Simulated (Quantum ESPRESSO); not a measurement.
**Collinear magnetic orders of Rb2CoF4 with Quantum ESPRESSO**

Wanted: the moments of Rb2CoF4 and the energy of each order that was tried.

Calculated with Quantum ESPRESSO 7.5; PBE with U = 3.5 eV on Co d (ortho-atomic projectors); plane waves with GBRV 1.5 PBE potentials, no spin-orbit coupling.

## 1. The starting structure

Symmetry: I4/mmm, No. 139, tetragonal system. Conventional cell: a = 4.204 Å, b = 4.204 Å, c = 13.878 Å, α = 90.00°, β = 90.00°, γ = 90.00°. Nearest to Rb lie 9 F at 2.89 to 2.97 Å. Nearest to Co lie 6 F at 2.04 to 2.10 Å. Nearest to F lie 2 Co at 2.10 Å and 4 Rb at 2.91 Å. F has 1 Co at 2.04 Å and 5 Rb at 2.89 to 2.97 Å nearest. Farther neighbours and most contacts between anions are not listed.

The cell comes from Materials Project 2023-11-01, a database of computed structures, and need not be the stable phase.

## 2. Run 1, typed as ferro +

The signs are those of the starting moments on the seeded atoms, the atoms that are given a moment.

Input file pw.in:

```
&CONTROL
  calculation = 'scf'
  prefix = 'pwscf'
  outdir = './tmp'
  pseudo_dir = './pseudo'
  disk_io = 'nowf'
/
&SYSTEM
  ibrav = 0
  celldm(1) = 8
  nat = 7
  ntyp = 3
  ecutwfc = 40
  ecutrho = 280
  nbnd = 44
  occupations = 'smearing'
  smearing = 'fd'
  degauss = 0.00367493
  nspin = 2
  starting_magnetization(1) = 0
  starting_magnetization(2) = 0.1765
  starting_magnetization(3) = 0
/
&ELECTRONS
  conv_thr = 1.4d-08
  electron_maxstep = 150
  mixing_beta = 0.3
/
ATOMIC_SPECIES
Rb     85.4678 rb_pbe_v1.uspp.F.UPF
Co     58.9332 co_pbe_v1.2.uspp.F.UPF
F      18.9984 f_pbe_v1.4.uspp.F.UPF
CELL_PARAMETERS alat
  -0.4964941225486    0.4964941225486    1.6390934022270
   0.4964941225486   -0.4964941225486    1.6390934022270
   0.4964941225486    0.4964941225486   -1.6390934022270
ATOMIC_POSITIONS crystal
Rb      0.6452460000    0.6452460000    0.0000000000
Rb      0.3547540000    0.3547540000    0.0000000000
Co      0.0000000000    0.0000000000    0.0000000000
F       0.0000000000    0.5000000000    0.5000000000
F       0.5000000000    0.0000000000    0.5000000000
F       0.8532900000    0.8532900000    0.0000000000
F       0.1467100000    0.1467100000    0.0000000000
K_POINTS automatic
8 8 8 0 0 0
HUBBARD {ortho-atomic}
U Co-3d 3.5000
```

Run with:

```
OMP_NUM_THREADS=1 mpirun -n 4 pw.x -nk 4 -in pw.in > pw.out
```

Output:

```text
Program PWSCF v.7.5 starts

     Message from routine setup:
     using ibrav=0 with symmetry is DISCOURAGED, use correct ibrav instead

     K-points division:     npool     =       4
     Subspace diagonalization in iterative solution of the eigenvalue problem:

     G-vector sticks info
     --------------------
     sticks:   dense  smooth     PW     G-vecs:    dense   smooth      PW
     Sum        3261    1871    643                65461    28293    5823

     Using Slab Decomposition

     bravais-lattice index     =            0
     lattice parameter (alat)  =       8.0000  a.u.
     unit-cell volume          =     827.4883 (a.u.)^3
     number of atoms/cell      =            7
     number of atomic types    =            3
     number of electrons       =        63.00
     number of Kohn-Sham states=           44
     kinetic-energy cutoff     =      40.0000  Ry
     charge density cutoff     =     280.0000  Ry
     scf convergence threshold =      1.4E-08
     mixing beta               =       0.3000
     number of iterations used =            8  plain     mixing
     Exchange-correlation=  SLA  PW   PBX  PBC
                           (   1   4   3   4   0   0   0)
     Hubbard projectors: ortho-atomic
     Hubbard parameters of DFT+U (Dudarev formulation) in eV:
     U(Co-3d) =  3.5000

     Internal variables: lda_plus_u =T, lda_plus_u_kind = 0

     Internal variables: orbital_resolved =F, hub_pot_fix =F, apply_U = F

     celldm(1)=   8.000000  celldm(2)=   0.000000  celldm(3)=   0.000000
     celldm(4)=   0.000000  celldm(5)=   0.000000  celldm(6)=   0.000000

     crystal axes: (cart. coord. in units of alat)
               a(1) = (  -0.496494   0.496494   1.639093 )
               a(2) = (   0.496494  -0.496494   1.639093 )
               a(3) = (   0.496494   0.496494  -1.639093 )

     reciprocal axes: (cart. coord. in units 2 pi/alat)
               b(1) = ( -0.000000  1.007061  0.305047 )
               b(2) = (  1.007061 -0.000000  0.305047 )
               b(3) = (  1.007061  1.007061  0.000000 )

     PseudoPot. # 1 for Rb read from file:
     rb_pbe_v1.uspp.F.UPF
     Pseudo is Ultrasoft + core correction, Zval =  9.0
     Generated by new atomic code, or converted to UPF format
     Using radial grid of  881 points,  6 beta functions with:
                l(1) =   0
                l(2) =   0
                l(3) =   1
                l(4) =   1
                l(5) =   2
                l(6) =   2
     Q(r) pseudized with  8 coefficients,  rinner =    1.900   1.900   1.900
                                                       1.900   1.900

     PseudoPot. # 2 for Co read from file:
     co_pbe_v1.2.uspp.F.UPF
     Pseudo is Ultrasoft + core correction, Zval = 17.0
     Generated by new atomic code, or converted to UPF format
     Using radial grid of  863 points,  6 beta functions with:
                l(1) =   0
                l(2) =   0
                l(3) =   1
                l(4) =   1
                l(5) =   2
                l(6) =   2
     Q(r) pseudized with  8 coefficients,  rinner =    1.200   1.200   1.200
                                                       1.200   1.200

     PseudoPot. # 3 for F  read from file:
     f_pbe_v1.4.uspp.F.UPF
     Pseudo is Ultrasoft, Zval =  7.0
     Generated by new atomic code, or converted to UPF format
     Using radial grid of  799 points,  4 beta functions with:
                l(1) =   0
                l(2) =   0
                l(3) =   1
                l(4) =   1
     Q(r) pseudized with  8 coefficients,  rinner =    0.950   0.950   0.950

     atomic species   valence    mass     pseudopotential
     Rb                9.00    85.46780     Rb( 1.00)
     Co               17.00    58.93320     Co( 1.00)
     F                 7.00    18.99840     F ( 1.00)

     Starting magnetic structure
     atomic species   magnetization
     Rb              0.000
     Co              0.176
     F               0.000

     16 Sym. Ops., with inversion, found

   Cartesian axes

     site n.     atom                  positions (alat units)
         1        Rb     tau(   1) = (  -0.0000000   0.0000000   2.1152369  )
         2        Rb     tau(   2) = (  -0.0000000   0.0000000   1.1629499  )
         3        Co     tau(   3) = (   0.0000000   0.0000000   0.0000000  )
         4        F      tau(   4) = (   0.4964941   0.0000000   0.0000000  )
         5        F      tau(   5) = (   0.0000000   0.4964941   0.0000000  )
         6        F      tau(   6) = (  -0.0000000   0.0000000   2.7972440  )
         7        F      tau(   7) = (  -0.0000000  -0.0000000   0.4809428  )

     number of k points=    59  Fermi-Dirac smearing, width (Ry)=  0.0037
                       cart. coord. in units 2pi/alat
        k(    1) = (   0.0000000   0.0000000   0.0000000), wk =   0.0019531
        k(    2) = (   0.1258827   0.1258827   0.0000000), wk =   0.0078125
        k(    3) = (   0.2517653   0.2517653   0.0000000), wk =   0.0078125
        k(    4) = (   0.3776480   0.3776480   0.0000000), wk =   0.0078125
        k(    5) = (  -0.5035306  -0.5035306   0.0000000), wk =   0.0039062
        [... 54 further k-points ...]

     Dense  grid:    65461 G-vectors     FFT dimensions: (  75,  75,  75)

     Smooth grid:    28293 G-vectors     FFT dimensions: (  60,  60,  60)

     Check: negative core charge=   -0.000011
     Generating pointlists ...
     new r_m :   0.2813 (alat units)  2.2506 (a.u.) for type    1
     new r_m :   0.1984 (alat units)  1.5871 (a.u.) for type    2
     new r_m :   0.1984 (alat units)  1.5871 (a.u.) for type    3

     Initial potential from superposition of free atoms

     starting charge      60.9890, renormalised to      63.0000

     negative rho (up, down):  7.418E-02 7.419E-02

     STARTING HUBBARD OCCUPATIONS:

     =================== HUBBARD OCCUPATIONS ===================
     ------------------------ ATOM    3 ------------------------
     Tr[ns(  3)] (up, down, total) =   5.00000  2.00000  7.00000
     Atomic magnetic moment for atom   3 =   3.00000
     [... lines left out ...]
     Number of occupied Hubbard levels =    7.0000

     Atomic wfc used for Hubbard projectors are orthogonalized

     Starting wfcs are   49 randomized atomic wfcs

     Self-consistent Calculation

     iteration #  1     ecut=    40.00 Ry     beta= 0.30
     Davidson diagonalization with overlap
     ethr =  1.00E-02,  avg # of iterations =  3.0

     =================== HUBBARD OCCUPATIONS ===================
     ------------------------ ATOM    3 ------------------------
     Tr[ns(  3)] (up, down, total) =   4.87301  0.16552  5.03853
     Atomic magnetic moment for atom   3 =   4.70749
     [... lines left out ...]
     Number of occupied Hubbard levels =    5.0385

     negative rho (up, down):  7.292E-02 7.291E-02

     total energy              =    -597.44283053 Ry
     estimated scf accuracy    <       6.30507420 Ry

     total magnetization       =     4.88 Bohr mag/cell
     absolute magnetization    =     5.02 Bohr mag/cell

     iteration #  2     ecut=    40.00 Ry     beta= 0.30
     Davidson diagonalization with overlap
     ethr =  1.00E-02,  avg # of iterations =  2.2

     negative rho (up, down):  7.258E-02 7.254E-02

     total energy              =    -598.07271412 Ry
     estimated scf accuracy    <      13.60412962 Ry

     total magnetization       =     1.35 Bohr mag/cell
     absolute magnetization    =     1.38 Bohr mag/cell

     iteration #  3     ecut=    40.00 Ry     beta= 0.30
     Davidson diagonalization with overlap
     ethr =  1.00E-02,  avg # of iterations =  2.0

     negative rho (up, down):  7.235E-02 7.231E-02

     total energy              =    -599.64427879 Ry
     estimated scf accuracy    <       0.37797284 Ry

     total magnetization       =     3.00 Bohr mag/cell
     absolute magnetization    =     3.02 Bohr mag/cell

     [... further iterations left out ...]

     iteration # 11     ecut=    40.00 Ry     beta= 0.30
     Davidson diagonalization with overlap
     ethr =  1.67E-08,  avg # of iterations =  1.9

     negative rho (up, down):  7.247E-02 7.246E-02

     total energy              =    -599.73679410 Ry
     estimated scf accuracy    <       0.00000109 Ry

     total magnetization       =     3.00 Bohr mag/cell
     absolute magnetization    =     3.03 Bohr mag/cell

     iteration # 12     ecut=    40.00 Ry     beta= 0.30
     Davidson diagonalization with overlap
     ethr =  1.74E-09,  avg # of iterations =  2.3

     negative rho (up, down):  7.246E-02 7.245E-02

     total energy              =    -599.73679454 Ry
     estimated scf accuracy    <       0.00000034 Ry

     total magnetization       =     3.00 Bohr mag/cell
     absolute magnetization    =     3.03 Bohr mag/cell

     iteration # 13     ecut=    40.00 Ry     beta= 0.30
     Davidson diagonalization with overlap
     ethr =  5.45E-10,  avg # of iterations =  2.0

     negative rho (up, down):  7.246E-02 7.245E-02

     total energy              =    -599.73679460 Ry
     estimated scf accuracy    <       0.00000003 Ry

     total magnetization       =     3.00 Bohr mag/cell
     absolute magnetization    =     3.03 Bohr mag/cell

     iteration # 14     ecut=    40.00 Ry     beta= 0.30
     Davidson diagonalization with overlap
     ethr =  4.04E-11,  avg # of iterations =  2.8

     negative rho (up, down):  7.245E-02 7.244E-02

     Magnetic moment per site  (integrated on atomic sphere of radius R)
     atom   1 (R=0.281)  charge=  7.2010  magn=  0.0001
     atom   2 (R=0.281)  charge=  7.2010  magn=  0.0001
     atom   3 (R=0.198)  charge= 14.3587  magn=  2.6139
     atom   4 (R=0.198)  charge=  6.5697  magn=  0.0619
     atom   5 (R=0.198)  charge=  6.5697  magn=  0.0619
     atom   6 (R=0.198)  charge=  6.5525  magn=  0.0462
     atom   7 (R=0.198)  charge=  6.5525  magn=  0.0462

     End of self-consistent calculation

     =================== HUBBARD OCCUPATIONS ===================
     ------------------------ ATOM    3 ------------------------
     Tr[ns(  3)] (up, down, total) =   4.98814  2.24030  7.22844
     Atomic magnetic moment for atom   3 =   2.74784
     [... lines left out ...]
     Number of occupied Hubbard levels =    7.2284

     Number of k-points >= 100: set verbosity='high' to print the bands.

     the Fermi energy is     6.0290 ev

!    total energy              =    -599.73679464 Ry
     estimated scf accuracy    <          4.9E-09 Ry
     smearing contrib. (-TS)   =      -0.00296993 Ry
     internal energy E=F+TS    =    -599.73382471 Ry

     The total energy is F=E-TS. E is the sum of the following terms:
     one-electron contribution =    -480.40410024 Ry
     hartree contribution      =     269.67156981 Ry
     xc contribution           =     -96.59052208 Ry
     ewald contribution        =    -292.49835692 Ry
     Hubbard energy            =       0.08758471 Ry

     total magnetization       =     3.00 Bohr mag/cell
     absolute magnetization    =     3.03 Bohr mag/cell

     convergence has been achieved in  14 iterations

=------------------------------------------------------------------------------=
   JOB DONE.
=------------------------------------------------------------------------------=
```

Wall time 4.3 min (4 MPI ranks of Arm Neoverse V1, shared host); peak memory 1 GiB.

Spin moment in the atom's sphere by atom:

```
atom  spin moment in the atom's sphere (μB)
 Rb1                                   0.00
 Rb2                                   0.00
 Co3                                   2.61
  F4                                   0.06
  F5                                   0.06
  F6                                   0.05
  F7                                   0.05
```

Read from the output:

- smearing term TS: 0.04041 eV
- magnetization: 3 μB
- absolute magnetization: 3.03 μB
- final state: ferromagnetic

[end of part 1 of 3]

[Logs and program files are shortened in this print: banners, set-up blocks, solver, clock and traceback lines can be left out without a mark of their own.]

[Logs are printed without paths, hosts, clocks, repeated set-up lines and the standing remarks that a program may print on its own settings, such as how far it seeks lower states.]

[Hosts, paths, dates, database ids (printed as entryN), source tags and the programs' standing remarks are cut or masked in the printed files.]

[Where a cell is said to come from a database of computed structures, the database is the Materials Project.]
